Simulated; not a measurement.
**PbBrCl: complex band structure**

Aim: the decay constants that govern tunnelling through PbBrCl.

Calculated with an electronic-structure code; PBE DFT, plane waves, PAW files, in the first sound run; inputs show where later runs differ.

### Step 1. Set-up

It takes space group P4/nmm (No. 129, tetragonal). Conventional cell: a = 4.703 Å, b = 4.703 Å, c = 7.902 Å, α = 90.00°, β = 90.00°, γ = 90.00°. Nearest to Pb lie 4 Cl at 2.99 Å and 5 Br at 3.18 to 3.48 Å. Nearest to Br lie 5 Pb at 3.18 to 3.48 Å. Nearest to Cl lie 4 Pb at 2.99 Å. Farther neighbours and most contacts between anions are not listed.

### Step 2. Band edges

The energy window and the wavevectors of the next steps follow from the band edges, so these are searched first, off the mesh as well.

input.yaml reads:

```yaml
crystal:
  lattice:
    - [4.703055, 0.0, 0.0]
    - [0.0, 4.703055, 0.0]
    - [0.0, 0.0, 7.902407]
  atoms:
    - { symbol: Pb, position: [0.5, 0.0, 0.766938] }
    - { symbol: Pb, position: [0.0, 0.5, 0.233062] }
    - { symbol: Br, position: [0.0, 0.5, 0.635174] }
    - { symbol: Br, position: [0.5, 0.0, 0.364826] }
    - { symbol: Cl, position: [0.0, 0.0, 0.0] }
    - { symbol: Cl, position: [0.5, 0.5, 0.0] }
kpoints:
  mp_grid: { grid: [5, 5, 3] }
  band_path: { path: [VBM, CBM], npoints: 30 }
scf:
  occupations: { method: fixed }
hamiltonian:
  xc: pbe
output:
  eigenvalues: true
```

Launch:

```
$ dft run input.yaml --threads 2 --pin off --max-ram 4096MiB --backend cpu --events-out ev --progress --plain --runs-dir out
```

Numbers of over 12 decimals in the logs are rounded to 6 here.

Log:

```text
Engine: dft, x86_64-unknown-linux-gnu
Pseudopotentials: kind: paw
Pseudopotential: Pb, paw, valence charge 14, recommended cutoff 420 eV (normal), Pb.paw
Pseudopotential: Br, paw, valence charge 7, recommended cutoff 420 eV (normal), Br.paw
Pseudopotential: Cl, paw, valence charge 7, recommended cutoff 420 eV (normal), Cl.paw
Functional definition: PBE
  parameter kappa = 0.804
  parameter beta = 0.066725
  exchange = pbe_x(kappa = kappa, mu = beta*pi^2/3)
  correlation = pbe_c(beta = beta)
Crystal: 6 atoms, lattice volume = 174.791 Å³
Basis set: ecut = 420 eV, 3411 PW (Γ)
Bands: 34, of which v1, the nominal top of the filled ones, is band 28 counted from 1 (27 counted from 0)
Symmetry: 16 space group operations
Space group: P4/nmm (ITA 129), of the structure as read, at distance tolerance 5.6e-5 Å
k-points: 12 of 75
Non-local potential: Pb, projectors of the file, l = 0: 2, l = 1: 2, l = 2: 2, l = 3: 2
Non-local potential: Br, projectors of the file, l = 0: 2, l = 1: 2, l = 2: 2
Non-local potential: Cl, projectors of the file, l = 0: 2, l = 1: 2, l = 2: 2
PAW form: soft (Blöchl's): semilocal exchange-correlation on the pseudo side does not see the compensation charge
PAW one-centre angular grid: Pb, 590 points (default); XC on 64 Gauss nodes
PAW one-centre angular grid: Br, 110 points (default); XC on 64 Gauss nodes
PAW one-centre angular grid: Cl, 110 points (default); XC on 64 Gauss nodes
Initial density: superposition of atomic densities (neutral atoms: chi_scale 0, normalization atom), corrected by the library's trained network
Initial wavefunctions: pseudopotential atomic-orbital guess
Functional: x = pbe(κ = 0.804, μ = 0.219515), c = pbe(β = 0.066725)
SCF iter   1: F=—  HF=-31544.146838 eV  |F-HF|=—  |Δ(HF+E_count)|=         —  Δρ=9.61e-4  dr2=2.16e-3  ethr=1.77e-3  ⟨swp⟩=5.2  Hψ=1547  notcnv=0  defer=40
preconditioner: auto → Resta (q_TF=auto, 2.257 Å⁻¹)  ε∞=3.6  [insulator: Δε(μ)=3.275 eV  Ē_g=12.985 eV  n_scr=36 (ndim 8)  ℏωp=21.0 eV  f_vac=0.011  ε∞_Penn≈3.6]
SCF iter   2: F=—  HF=-31544.145478 eV  |F-HF|=—  |Δ(HF+E_count)|=   1.36e-3  Δρ=5.46e-4  dr2=5.09e-4  ethr=3.85e-6  ⟨swp⟩=2.6  Hψ=873  notcnv=0  defer=47
SCF iter   3: F=—  HF=-31544.145724 eV  |F-HF|=—  |Δ(HF+E_count)|=   2.46e-4  Δρ=1.62e-4  dr2=5.85e-5  ethr=9.09e-7  ⟨swp⟩=2.9  Hψ=736  notcnv=0  defer=47
SCF iter   4: F=—  HF=-31544.145745 eV  |F-HF|=—  |Δ(HF+E_count)|=   2.06e-5  Δρ=5.76e-5  dr2=5.62e-6  ethr=1.04e-7  ⟨swp⟩=2.0  Hψ=556  notcnv=0  defer=30
SCF iter   5: F=—  HF=-31544.145747 eV  |F-HF|=—  |Δ(HF+E_count)|=   2.40e-6  Δρ=1.05e-5  dr2=1.82e-7  ethr=1.00e-8  ⟨swp⟩=2.0  Hψ=724  notcnv=0  defer=33
SCF iter   6: F=-31544.145747 eV  HF=-31544.145747 eV  |F-HF|=3.51e-9  |Δ(HF+E_count)|=   1.27e-7  Δρ=4.34e-6  dr2=4.30e-8  ethr=1.79e-10  ⟨swp⟩=9.0  Hψ=1652  notcnv=0
SCF 1 converged in 6 iterations: F = -31544.145747 eV  dr2 = 4.30e-8
  greatest PAW one-centre occupation: 0.982 electrons in one spin orbital (limit 2), on the Pb atom at site 1 (counted from 0), in its partial waves of l = 2
NSCF: frozen V_eff on 40 k-points
NSCF: frozen V_eff on 40 k-points
[...]
SCF converged after 6 iterations
Free energy (F): -31544.145747 eV
Harris-Foulkes:  -31544.145747 eV  (|F-HF|=3.51e-9)
Internal energy: -31544.145747 eV  (E = F + TS)
E sigma→0 (E₀):  -31544.145747 eV
Fermi energy:    4.240449 eV
--- Per-component energies (eV) ---
  E_band       = -235.107784
  E_kinetic    = 1157.628471
  E_local      = -3410.952306  (includes V_loc(G=0)·N_el)
  E_nonlocal   = 897.363597
  E_hartree    = 1254.920233
  E_xc         = -1184.441401
  E_vxc        = -714.936715  (∫ρ·V_xc dr)
  E_paw        = -26615.901136  (= ΣΔE_a)
  E_vpaw       = -674.054423  (= ΣTr[D̂ρ^β])
  E_aug_tail   = 0.000271  (compensation charges beyond the density's cutoff)
  E_ewald      = -3642.763476
  E_smearing   = -0.000000  (= −TS)
  E_closure    = 0.000000  (closes the sum)
  Σ components = -31544.145747   (vs F -31544.145747, Δ=0.00e0)
--- Band table (eV; the first three rows and the last of 12) ---
  k-point 0: bands = [... 24 lower, 3.5817, 3.8092, 3.8092, 3.8647, 8.3751, 8.4206, 8.4206, 8.5589, ... 2 higher]
  k-point 1: bands = [... 24 lower, 4.0024, 4.0024, 4.0083, 4.1380, 7.8654, 8.0542, 8.7010, 8.7010, ... 2 higher]
  k-point 2: bands = [... 24 lower, 3.7175, 3.8417, 4.0703, 4.1139, 7.8208, 8.2136, 8.7680, 9.1141, ... 2 higher]
  k-point 11: bands = [... 24 lower, 3.7296, 3.9128, 4.0034, 4.0523, 8.0025, 8.5092, 9.4178, 9.5430, ... 2 higher]
```

It took 26 s on 2 threads of Intel Xeon 6975P-C (Granite Rapids), shared host; peak memory 0.46 GiB; 50 s of CPU time.

This step gave:

```yaml
free_energy: -31544.1457 eV
fermi_energy: 4.240 eV
gap_on_the_k_mesh: 3.262 eV
gap_on_path: 3.071 eV, by band count; negative where bands overlap
direct_gap_on_path: 3.271 eV
edge_places_on_path: 0, 0.9646 1/A along the path
```

The electronic bands at the labelled points (eV, zero at the Fermi level (highest filled level under fixed occupations); # counts the bands kept):

| point | #11 | #12 | #13 | #14 | #15 | #16 | #17 | #18 |
| --- | --- | --- | --- | --- | --- | --- | --- | --- |
| VBM | -0.19 | -0.19 | -0.12 | 0.09 | 3.47 | 3.63 | 4.63 | 4.63 |
| halfway | -0.55 | -0.29 | -0.20 | -0.15 | 3.35 | 4.45 | 4.55 | 4.71 |
| CBM | -0.42 | -0.36 | -0.15 | -0.12 | 3.16 | 4.42 | 4.57 | 5.04 |

The searched edges give 3.07 eV, under the 3.26 eV of the mesh, which misses an edge.

### Step 3. Decaying states in the gap

This step: PBE DFT, plane waves, PAW files; complex bands by layer matching along the plane's normal.

The same crystal is laid in a cell whose first two vectors span the (001) plane (indices of the standard conventional cell, whose axes can be ordered otherwise than in the bulk input). At fixed energy and wavevector in the plane the solver finds all kz, real and complex. A few wavevectors are listed, (0, 0), (-0.2891, -0.2891) and (0.5, 0) in units of the plane's reciprocal vectors; the slowest state needn't be among them.

Changes to input.yaml since step 2:

```diff
@@ -14,3 +14,2 @@
   mp_grid: { grid: [5, 5, 3] }
-  band_path: { path: [VBM, CBM], npoints: 30 }
 scf:
@@ -21 +20,6 @@
   eigenvalues: true
+  transmission:
+    leads: [[0, 0]]
+    kpoints: [[0.0, 0.0], [-0.2891, -0.2891], [0.5, 0.0]]
+    e_range: [-1.0, 4.07]
+    de: 0.1
```

Log:

```text
[...]
Crystal: 6 atoms, lattice volume = 174.791 Å³
Basis set: ecut = 420 eV, 3411 PW (Γ)
Bands: 34, of which v1, the nominal top of the filled ones, is band 28 counted from 1 (27 counted from 0)
Symmetry: 16 space group operations
[...]
k-points: 12 of 75
[...]
SCF iter   1: F=—  HF=-31544.146838 eV  |F-HF|=—  |Δ(HF+E_count)|=         —  Δρ=9.61e-4  dr2=2.16e-3  ethr=1.77e-3  ⟨swp⟩=5.2  Hψ=1547  notcnv=0  defer=40
[...]
SCF iter   6: F=-31544.145747 eV  HF=-31544.145747 eV  |F-HF|=3.51e-9  |Δ(HF+E_count)|=   1.27e-7  Δρ=4.34e-6  dr2=4.30e-8  ethr=1.79e-10  ⟨swp⟩=9.0  Hψ=1652  notcnv=0
SCF 1 converged in 6 iterations: F = -31544.145747 eV  dr2 = 4.30e-8
[...]
transmission: 15 of 45 steps passed
transmission: 30 of 45 steps passed
transmission: 45 of 45 steps passed
SCF converged after 6 iterations
Free energy (F): -31544.145747 eV
[...]
Internal energy: -31544.145747 eV  (E = F + TS)
E sigma→0 (E₀):  -31544.145747 eV
Fermi energy:    4.240449 eV
[...]
--- Band table (eV; the first three rows and the last of 12) ---
  k-point 0: bands = [... 24 lower, 3.5817, 3.8092, 3.8092, 3.8647, 8.3751, 8.4206, 8.4206, 8.5589, ... 2 higher]
  k-point 1: bands = [... 24 lower, 4.0024, 4.0024, 4.0083, 4.1380, 7.8654, 8.0542, 8.7010, 8.7010, ... 2 higher]
  k-point 2: bands = [... 24 lower, 3.7175, 3.8417, 4.0703, 4.1139, 7.8208, 8.2136, 8.7680, 9.1141, ... 2 higher]
  k-point 11: bands = [... 24 lower, 3.7296, 3.9128, 4.0034, 4.0523, 8.0025, 8.5092, 9.4178, 9.5430, ... 2 higher]
--- Transmission ---
  basis      : 193 plane waves across, 15 finite elements along
  points     : 3, as listed
  energies   : 51 from -1.000000 to 4.000000 eV about the Fermi level, 0.100000 eV apart; the leads are filled to 1.631003 eV, and channels, transmission and decay are at 1.600000 eV
  crystal 0  : Br2Pb2Cl2, at the sites [0, 0], period 7.9024 Å: whole cells are its period
    offset         : up to 0.0000 Å between an atom of the period and one for which it stands
    channels       : 0.000000e0 a spin
    conductance    : none, the energies end too early or step too widely for 300 K: set another output.transmission.e_range or a lower de, or, where they end at an eighth of basis.ecutwfc, a higher one
    slowest decay  : 0.2455 /Å at (0.0000, 0.0000)
```

The job ended after 92 s (2 threads; peak memory 0.75 GiB).

Numbers from this step:

- level to which the leads are filled: 1.631 eV from the Fermi level
- decay constant at the filling level, zone centre: 0.2455 Å⁻¹
- decay constant at the filling level, slowest listed point: 0.2455 Å⁻¹

K parallel (0, 0); values up to 1.5 1/Å, a degenerate pair printed once or twice; energies at which all values exceed this have no row. Table of Im kz of the slowest decaying states by energy, zero at the highest filled level on the SCF mesh:

```csv
energy (eV),decay 1 (Å⁻¹),decay 2 (Å⁻¹),decay 3 (Å⁻¹),decay 4 (Å⁻¹)
-1.00,0.325,0.722,0.798,-
-0.80,0.116,0.280,0.603,0.833
-0.60,0.165,0.214,0.359,0.853
-0.40,0.0752,0.591,0.865,1.45
-0.20,0.644,0.871,1.42,-
0.00,0.142,0.250,0.663,0.875
0.20,0.0902,0.212,0.349,0.664
0.40,0.144,0.249,0.427,0.650
0.60,0.177,0.272,0.511,0.611
0.80,0.201,0.287,0.577,0.864
1.00,0.218,0.296,0.589,0.858
1.20,0.231,0.301,0.596,0.850
1.40,0.240,0.303,0.601,0.841
1.60,0.246,0.301,0.603,0.832
1.80,0.248,0.296,0.602,0.821
2.00,0.249,0.288,0.600,0.810
2.20,0.246,0.278,0.595,0.797
2.40,0.241,0.263,0.589,0.784
2.60,0.233,0.244,0.580,0.770
2.80,0.221,0.569,0.755,1.06
3.00,0.196,0.549,0.563,0.739
3.20,0.160,0.165,0.460,0.621
3.40,0.0815,0.130,0.404,0.638
3.60,0.0503,0.348,0.648,0.686
3.80,0.283,0.653,0.667,0.946
4.00,0.197,0.646,0.655,0.922
```

K parallel (-0.2891, -0.2891); values up to 1.5 1/Å, a degenerate pair printed once or twice; energies at which all values exceed this have no row. Table of Im kz of the slowest decaying states by energy, zero at the highest filled level on the SCF mesh:

```
energy (eV)  decay 1 (Å⁻¹)  decay 2 (Å⁻¹)  decay 3 (Å⁻¹)  decay 4 (Å⁻¹)
      -1.00          0.102          0.161          0.891          0.898
      -0.80          0.131          0.150          0.852          0.869
      -0.50          0.105          0.689          0.808           1.04
      -0.20         0.0229          0.693          0.734           1.06
       0.00         0.0242          0.148          0.205          0.674
       0.20          0.158          0.272          0.300          0.602
       0.50          0.230          0.274          0.390          0.492
       0.80          0.273          0.289          0.456          0.462
       1.00          0.294          0.296          0.452          0.493
       1.20          0.299          0.310          0.446          0.526
       1.50          0.299          0.328          0.440          0.573
       1.80          0.292          0.339          0.435          0.617
       2.00          0.283          0.344          0.430          0.616
       2.20          0.269          0.347          0.424          0.607
       2.50          0.240          0.348          0.413          0.589
       2.80          0.192          0.344          0.398          0.566
       3.00          0.136          0.339          0.385          0.548
       3.20          0.333          0.368          0.520          0.527
       3.50          0.327          0.456          0.492          0.807
       3.80          0.136          0.296          0.381          0.448
       4.00          0.166          0.279          0.318          0.413
```

K parallel (0.5, 0); values up to 1.5 1/Å, a degenerate pair printed once or twice; energies at which all values exceed this have no row. Table of Im kz of the slowest decaying states by energy, zero at the highest filled level on the SCF mesh:

```csv
energy (eV),decay 1 (Å⁻¹),decay 2 (Å⁻¹),decay 3 (Å⁻¹),decay 4 (Å⁻¹)
-1.00,0.288,0.321,0.410,-
-0.80,0.267,0.287,0.353,-
-0.60,0.202,0.220,0.226,1.50
-0.40,0.0451,0.239,1.48,-
-0.20,0.126,0.369,1.46,-
0.00,0.117,0.221,0.429,1.44
0.20,0.238,0.304,0.466,1.43
0.40,0.292,0.353,0.491,1.41
0.60,0.327,0.388,0.509,1.39
0.80,0.350,0.415,0.520,1.37
1.00,0.367,0.437,0.528,1.35
1.20,0.378,0.456,0.532,1.33
1.40,0.384,0.472,0.533,1.30
1.60,0.388,0.486,0.531,1.28
1.80,0.387,0.498,0.526,1.26
2.00,0.383,0.508,0.520,1.23
2.20,0.376,0.510,0.518,1.21
2.40,0.365,0.498,0.527,1.18
2.60,0.350,0.483,0.536,1.15
2.80,0.328,0.465,0.545,1.12
3.00,0.299,0.443,0.554,1.09
3.20,0.257,0.415,0.564,1.06
3.40,0.186,0.380,0.575,1.02
3.60,0.332,0.591,0.971,-
3.80,0.0190,0.019,0.257,0.257
4.00,0.207,0.658,0.834,0.834
```

At the listed wavevectors the last open channel is at +0.00 eV and the next at +3.20 eV on the grid. At +1.60 eV, the grid energy nearest the filling level (the middle of the gap on the SCF mesh), the slowest state at the listed wavevectors decays with κ = 0.245 Å⁻¹, its amplitude falling by e over 4.1 Å. Through 1 nm of this crystal that state's transmission falls by exp(−2 × 0.245 Å⁻¹ × 10 Å) = 0.0074.

### Step 4. Decay over the two-dimensional zone

The listed points could miss the slowest state, so one energy near mid-gap is solved on a mesh of 8×8.

Changes to input.yaml since step 3:

```diff
@@ -20,6 +20,2 @@
   eigenvalues: true
-  transmission:
-    leads: [[0, 0]]
-    kpoints: [[0.0, 0.0], [-0.2891, -0.2891], [0.5, 0.0]]
-    e_range: [-1.0, 4.07]
-    de: 0.1
+  transmission: { leads: [[0, 0]], kmesh: [8, 8], e_range: [1.54, 1.55], de: 0.05 }
```

Log:

```text
[...]
Crystal: 6 atoms, lattice volume = 174.791 Å³
Basis set: ecut = 420 eV, 3411 PW (Γ)
Bands: 34, of which v1, the nominal top of the filled ones, is band 28 counted from 1 (27 counted from 0)
Symmetry: 16 space group operations
[...]
k-points: 12 of 75
[...]
SCF iter   1: F=—  HF=-31544.146838 eV  |F-HF|=—  |Δ(HF+E_count)|=         —  Δρ=9.61e-4  dr2=2.16e-3  ethr=1.77e-3  ⟨swp⟩=5.2  Hψ=1547  notcnv=0  defer=40
[...]
SCF iter   6: F=-31544.145747 eV  HF=-31544.145747 eV  |F-HF|=3.51e-9  |Δ(HF+E_count)|=   1.27e-7  Δρ=4.34e-6  dr2=4.30e-8  ethr=1.79e-10  ⟨swp⟩=9.0  Hψ=1652  notcnv=0
SCF 1 converged in 6 iterations: F = -31544.145747 eV  dr2 = 4.30e-8
[...]
transmission: 26 of 195 steps passed
transmission: 52 of 195 steps passed
[...]
transmission: 195 of 195 steps passed
SCF converged after 6 iterations
Free energy (F): -31544.145747 eV
[...]
Internal energy: -31544.145747 eV  (E = F + TS)
E sigma→0 (E₀):  -31544.145747 eV
Fermi energy:    4.240449 eV
[...]
--- Band table (eV; the first three rows and the last of 12) ---
  k-point 0: bands = [... 24 lower, 3.5817, 3.8092, 3.8092, 3.8647, 8.3751, 8.4206, 8.4206, 8.5589, ... 2 higher]
  k-point 1: bands = [... 24 lower, 4.0024, 4.0024, 4.0083, 4.1380, 7.8654, 8.0542, 8.7010, 8.7010, ... 2 higher]
  k-point 2: bands = [... 24 lower, 3.7175, 3.8417, 4.0703, 4.1139, 7.8208, 8.2136, 8.7680, 9.1141, ... 2 higher]
  k-point 11: bands = [... 24 lower, 3.7296, 3.9128, 4.0034, 4.0523, 8.0025, 8.5092, 9.4178, 9.5430, ... 2 higher]
--- Transmission ---
  basis      : 193 plane waves across, 13 finite elements along
  points     : 15, standing for a mesh of 8 x 8
  energies   : 1 from 1.540000 to 1.540000 eV about the Fermi level; the leads are filled to 1.631003 eV, and channels, transmission and decay are at 1.540000 eV
  crystal 0  : Br2Pb2Cl2, at the sites [0, 0], period 7.9024 Å: whole cells are its period
[...]
channels       : 0.000000e0 a spin
    conductance    : none, crystal 0 has no channel at the energies, or these end too early or step too widely for 300 K: set another output.transmission.e_range or a lower de, or, where they end at an eighth of basis.ecutwfc, a higher one
    slowest decay  : 0.2441 /Å at (0.0000, 0.0000)
```

Elapsed: 20 s, on 2 threads; peak memory 0.73 GiB.

This step gave:

- least decay constant on the mesh: 0.2441 Å⁻¹

Slowest decay constant (1/Å; 0 where a channel is open) over k1 and k2. At 1.5400 eV from the Fermi level.

Values, 8 rows by 8 columns:
```
0.331 0.298 0.335 0.341 0.408 0.341 0.335 0.298
0.445 0.335 0.291 0.317 0.332 0.317 0.291 0.335
0.385 0.341 0.317 0.283 0.266 0.283 0.317 0.341
0.387 0.408 0.332 0.266 0.244 0.266 0.332 0.408
0.385 0.341 0.317 0.283 0.266 0.283 0.317 0.341
0.445 0.335 0.291 0.317 0.332 0.317 0.291 0.335
0.331 0.298 0.335 0.341 0.408 0.341 0.335 0.298
0.281 0.331 0.445 0.385 0.387 0.385 0.445 0.331
```
Columns: k1 (b1) from -0.5 to 0.375; rows upwards: k2 (b2) from -0.5 to 0.375.

The least value on the mesh is 0.244 Å⁻¹ at +1.54 eV. At that energy the listed points give about 0.244 Å⁻¹ by interpolation, so the mesh holds no clearly slower state.

(Part 1 of 2 ends here.)

[Logs are printed without paths, hosts, clocks, repeated set-up lines and the standing remarks that a program may print on its own settings, such as how far it seeks lower states.]

[Hosts, paths, dates, database ids (printed as entryN), source tags and the programs' standing remarks are cut or masked in the printed files.]
